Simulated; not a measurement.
# As_O-Ir_Al (−1) in a 80-atom cell of Al2O3 (R-3c), part 2 of 2

One charge state (−1) of a complex in Al2O3 (R-3c), run in a cell of 80 host atoms with 1 O and 1 Al taken out and 1 As and 1 Ir put in.

Plane-wave PAW DFT, PBEsol; relaxation and single points of a defect supercell at fixed charge in a uniform background.

So far: Set-up; Relaxing the atoms, PBEsol.

### Step 3. Levels and charges at this geometry

Level of this step: plane-wave PAW DFT, PBEsol; single point of a charged defect supercell on the structure relaxed with PBEsol; PAW set soft_1.

The relaxed structure is kept and the sampling changed to a 2×2×2 shifted mesh. This run also reports how far each state near the gap is spread.

The sampling is now a 2×2×2 shifted mesh.

The input, qm1.point/input.yaml:

```yaml
crystal:
  checkpoint: "../qm1.relax.run"
  host: checkpoint
total_charge: -1
basis:
  ecutwfc: 420
  xc_grid: 2
hamiltonian:
  xc: pbesol
  pseudopotentials: { kind: paw, paw: { folder: soft_1 }, xc_functional: pbe }
kpoints:
  mp_grid: { grid: [2, 2, 2], shift: [0.5, 0.5, 0.5] }
scf:
  occupations: { method: fermi_dirac, width: 0.01 }
  max_iter: 60
output:
  forces: true
  eigenvalues: true
  charged_corrections:
    epsilon: [3.29, 3.29, 3.26]
    static_epsilon: [9.66, 9.66, 11.75]
    defect_position: [0.525512, 0.35197, 0.449054]
  eigenstates: { localisation: true }
  populations: true
  band_densities: [{ bands: [v1, v1] }, { bands: [c1, c1] }]
  write_density: true
  write_potential: true
  volumetric_format: npy
  elf: true
checkpoint:
  read: "../qm1.relax.run"
  write: "../qm1.point.run"
  compress: false
  write_wavefunctions: false
  write_every: 100000
```

Launch:

```sh
dft run input.yaml --threads 4 --pin off --max-ram 7536MiB --backend cpu --events-out ev --progress --plain --runs-dir out
```

Numbers of over 12 decimals in the logs are rounded to 6 here.

The program printed:

```text
[...]
crystal.checkpoint: the structure is that of <dir>, a `relax` run, at its step 8: its result, under pbesol at a charge of -1 e; 80 atoms read, 0 with a starting moment; crystal.structure_sha256 for this input is
[...]
Crystal: 80 atoms, lattice volume = 684.717 Å³
Basis set: ecut = 420 eV, 13355 PW (Γ), exchange–correlation on 144×144×144 points (8 copies of the dense FFT grid, shifted against one another)
Bands: 284, of which v1, the nominal top of the filled ones, is band 204 counted from 1 (203 counted from 0)
Symmetry: 1 space group operations
[...]
k-points: 4 of 8 (time reversal used)
[...]
SCF iter   6: F=-59332.041184 eV  HF=-59332.041184 eV  |F-HF|=7.39e-9  |Δ(HF+E_count)|=   4.23e-9  Δρ=7.16e-7  dr2=4.02e-9  ethr=8.80e-12  ⟨swp⟩=10.8  Hψ=7748  notcnv=0
SCF 1 converged in 6 iterations: F = -59332.041184 eV  dr2 = 4.02e-9
[...]
SCF converged after 6 iterations
Free energy (F): -59332.041184 eV
[...]
Internal energy: -59332.041184 eV  (E = F + TS)
E sigma→0 (E₀):  -59332.041184 eV
Fermi energy:    12.668003 eV
[...]
--- Forces (eV/Å), atoms counted from 1 ---
  atom   1  Al    -0.00810790     0.00157120     0.01745806
  atom   2  Ir    -0.01623968     0.00435900    -0.04282921
  [... 13 atoms left out ...]
  atom  16  O      0.01875018     0.01346719     0.00717907
  [... 1 atom left out ...]
  atom  18  O      0.00265031     0.01459754     0.00284590
  [... 1 atom left out ...]
  atom  20  O     -0.00867682     0.00576301     0.02347836
  [... 5 atoms left out ...]
  atom  26  O      0.02146773     0.01245735     0.02453336
  [... 14 atoms left out ...]
  atom  41  Al    -0.01151109     0.01231865     0.01004570
  [... 5 atoms left out ...]
  atom  47  O     -0.00117165    -0.00788757     0.00168672
  [... 1 atom left out ...]
  atom  49  As    -0.03998807    -0.02194436     0.01557042
  [... 3 atoms left out ...]
  atom  53  Al     0.00047089     0.00294528    -0.00638719
  atom  54  Al    -0.00944736     0.01240724     0.00379123
  [... 26 atoms left out ...]
  max |Σ_I F_I| component: 1.07e-5 eV/Å
[...]
F Makov-Payne    = n/a  (the rows are of the electrons' constant alone; dft place-levels tells what screens the charge)
[...]
--- Band table (eV) ---
[...]
[... further k-points left out ...]
--- Löwdin populations: 80 sites ---
  site symbol       q [e]
     0     Al      1.7862
     1     Ir     16.1014
  [... 13 atoms left out ...]
    15      O      6.7907
  [... 1 atom left out ...]
    17      O      6.7270
  [... 1 atom left out ...]
    19      O      6.7273
  [... 5 atoms left out ...]
    25      O      6.7316
  [... 14 atoms left out ...]
    40     Al      1.9203
  [... 5 atoms left out ...]
    46      O      6.7168
  [... 1 atom left out ...]
    48     As     15.3780
  [... 3 atoms left out ...]
    52     Al      1.9037
    53     Al      1.8919
  [... 26 atoms left out ...]
  spilling = 0.007765 (of n_electrons = 408.000000)
--- Band densities, each state counted as filled ---
  window                                       electrons  max residual (eV)  cut levels
  bands: [v1, v1]                               2.000000             2.5e-9           0
  bands: [c1, c1]                               2.000000             2.0e-5           0
```

Run time: 60 s. Hardware: 4 threads of Arm Neoverse V2, shared host; peak memory 3.8 GiB.

Under PBEsol at a 2×2×2 shifted mesh the largest force component on this structure is 0.04 eV/Å.

From eigenstates.tsv, first k-point; energies on the run's zero. The participation number counts the atoms that a state is spread over, of 80; bands count from 0.

| spin | band | energy (eV) | occupation | participation | largest share on | share |
| --- | --- | --- | --- | --- | --- | --- |
| both | 198 | 9.325 | 2.00 | 7.6 | Ir2 | 0.26 |
| both | 199 | 9.593 | 2.00 | 5.1 | Ir2 | 0.40 |
| both | 200 | 9.949 | 2.00 | 5.6 | Ir2 | 0.34 |
| both | 201 | 10.262 | 2.00 | 2.4 | Ir2 | 0.63 |
| both | 202 | 11.071 | 2.00 | 6.6 | Ir2 | 0.26 |
| both | 203 | 11.653 | 2.00 | 5.6 | As49 | 0.37 |
| both | 204 | 13.689 | 0.00 | 2.9 | Ir2 | 0.56 |
| both | 205 | 14.401 | 0.00 | 23.4 | Ir2 | 0.17 |
| both | 206 | 14.784 | 0.00 | 13.3 | Ir2 | 0.23 |
| both | 207 | 15.972 | 0.00 | 72.9 | O25 | 0.03 |
| both | 208 | 16.729 | 0.00 | 34.9 | Al54 | 0.07 |

Under PBEsol at the first k-point of a 2×2×2 shifted mesh, the highest filled state is spread over 6 of 80 atoms, and the lowest empty one, 2.04 eV above it, is spread over 3 of 80 atoms.

Valence electrons by atom (Löwdin), nearest atoms first, with the excess over far atoms of the same element, which can also hold differences between inequivalent host sites (the log counts sites from 0):

| atom | distance from the centre (Å) | electrons | excess |
| --- | --- | --- | --- |
| As49 | 0.96 | 15.378 | - |
| Ir2 | 1.23 | 16.101 | - |
| O18 | 2.27 | 6.727 | -0.054 |
| O47 | 2.37 | 6.717 | -0.064 |
| Al53 | 2.37 | 1.904 | 0.152 |
| O20 | 2.38 | 6.727 | -0.054 |
| O26 | 2.40 | 6.732 | -0.049 |
| Al41 | 2.82 | 1.920 | 0.169 |

Smooth density of the highest filled band in the ab plane at fractional z = 0.449, through the centre, with atoms of Ir and O and Al and As within 0.45 Å of it.

Ten even steps from '0' (0.00 Å⁻³) to '9' (0.25 Å⁻³), each cell a mean:
```
00000000000000000000000000000
00000000000000000000000000000
00000000000000000000000000000
00000000000000000000000000000
00000000000000000000000000000
00000000000000000000000000000
00000000000000000000000000000
00000000000000000000000000000
00000000000000000000000000000
00000001100000000000000000000
00000002320000000000000000000
00000001482010000000000000000
00000000144572000000000000000
00000000011363001221000000000
00000000011142001453100000000
00000000000034100246420000000
00000000000001001102431000000
00000000000000013510111000000
00000000000000013796310000000
00000000000000002489630000000
00000000000000000134431000000
00000000000000000001111000000
00000000000000000000000000000
00000000000000000000100000000
```
Columns run along a (10.3 Å), rows up along b (10.3 Å). Atoms in or near the plane, at fractional coordinates: Ir at (0.40, 0.44), O at (0.12, 0.27), Al at (0.43, 0.92), O at (0.12, 0.78), Al at (0.93, 0.43), As at (0.64, 0.28), Al at (0.92, 0.93), O at (0.62, 0.78).

Smooth density of the lowest empty band in the ab plane at fractional z = 0.449, through the centre, with atoms of Ir and O and Al and As within 0.45 Å of it.

Ten steps, logarithmic in the rise over the least value, from '_' (0.0 Å⁻³) to '@' (1.0 Å⁻³), each cell a mean:
```
__________________________________________________________
__________________________________________________________
__________________________________________________________
__________________________________________________________
__________________________________________________________
__________________________________________________________
__________________________________________________________
__________________________________________________________
__________________________________________________________
__________________________________________________________
______________......______________________________________
______________..==**++..__________________________________
________________::**@@%%--________________________________
______________..--++%%%%++________________________________
________________::**@@@@##..______________________________
__________________::++%%%%++..____________________________
____________________..::==--..____________________________
____________________::--::________________________________
______________________......______________________________
__________________________________________________________
__________________________________________________________
__________________________________________________________
__________________________________________________________
__________________________________________________________
```
Columns run along a (10.3 Å), rows up along b (10.3 Å). Atoms in or near the plane, at fractional coordinates: Ir at (0.40, 0.44), O at (0.12, 0.27), Al at (0.43, 0.92), O at (0.12, 0.78), Al at (0.93, 0.43), As at (0.64, 0.28), Al at (0.92, 0.93), O at (0.62, 0.78).

ELF in the ab plane at fractional z = 0.449, through the centre, with atoms of Ir and O and Al and As within 0.45 Å of it. It is the smooth field of the valence electrons, not physical close to the nuclei.

Ten even steps from '0' (0.01) to '9' (0.85), each cell a mean:
```
00026998730000000169998510000
33211577530000132114786410000
78863122211000388641232111001
79998521134530399986311235411
38967962268873169879831478852
14887984269996226878972499974
21489985137998512699973158986
21125653102578621145642014675
11332111000123321222110000122
04786312221000001476410000000
04899733453210001599862111100
02799852466542100279986310110
00269862466675332126887510000
22113652366665466531355410000
68752111134565477665211111000
69998511232245466346741135520
27977962366422355202674258873
13887984279863136511476248986
41389985138996215875566326898
52125763102577412699865311477
21112210000123211246653100023
00267520000000001443221000000
00379973101110002698631111100
00169997411111001599985210110
```
Columns run along a (10.3 Å), rows up along b (10.3 Å). Atoms in or near the plane, at fractional coordinates: Ir at (0.40, 0.44), O at (0.12, 0.27), Al at (0.43, 0.92), O at (0.12, 0.78), Al at (0.93, 0.43), As at (0.64, 0.28), Al at (0.92, 0.93), O at (0.62, 0.78).

From the caveats of place-levels on the PBEsol run of this state at a 2×2×2 shifted mesh, each cut to its opening words:

- charge −1: its displacements don't fall off away from the defect: farther atoms stand 0.04 Å off the host's places

### Step 4. Outcome

```
charge                                                                 : −1
total moment                                                           : none, the run has no spin polarisation
energy gained in the first finished relaxation of this state as set up : 12.96 eV, from the randomly displaced start
largest displacement from the ideal sites                              : 0.44 Å
atoms nearest to the centre                                            : As 0.96, Ir 1.23, O 2.27, O 2.37, Al 2.37, O 2.38, O 2.40 Å
correction by place-levels, image charge and alignment (PBEsol)        : -0.41 eV
highest filled state at the first k-point                              : spread over 6 of 80 atoms
lowest empty state at the first k-point                                : 2.04 eV above it, spread over 3 of 80 atoms
```

At charge −1 the cell relaxes by 12.96 eV from its start (a figure that depends in part on that start) in its first finished relaxation; after the last one (PBEsol) atoms stand up to 0.44 Å from the ideal sites; at the first k-point the highest filled state is spread over 6 of 80 atoms and the lowest empty one lies 2.04 eV above it. place-levels (PBEsol) holds charge −1 at 0 μB, and puts (0/−1) at 3.80 eV above the valence top, with a gap of 6.04 eV. The energy fell by 12.956 eV from the randomly displaced start; against the sites as typed, O25 ends farthest off, by 0.44 Å. Against a neutral run at the same places, place-levels reads the difference in charge as narrow (1.32 Å where it is widest against the cell, wide from 1.36 Å); the carrier so read can be that of either run. Limits: PBEsol makes the gap too small and tends to spread out bound carriers; spin–orbit coupling, which can matter with heavy atoms, is left out.

[Logs are printed without paths, hosts, clocks, repeated set-up lines and the standing remarks that a program may print on its own settings, such as how far it seeks lower states.]

[Hosts, paths, dates, database ids (printed as entryN), source tags and the programs' standing remarks are cut or masked in the printed files.]

[A defect's name tells the site on which it was built; relaxed atoms can leave that site.]

[For some hosts the program warned that the k-mesh of the response run may be too coarse for force constants and the static dielectric constant; such warnings are not shown here.]
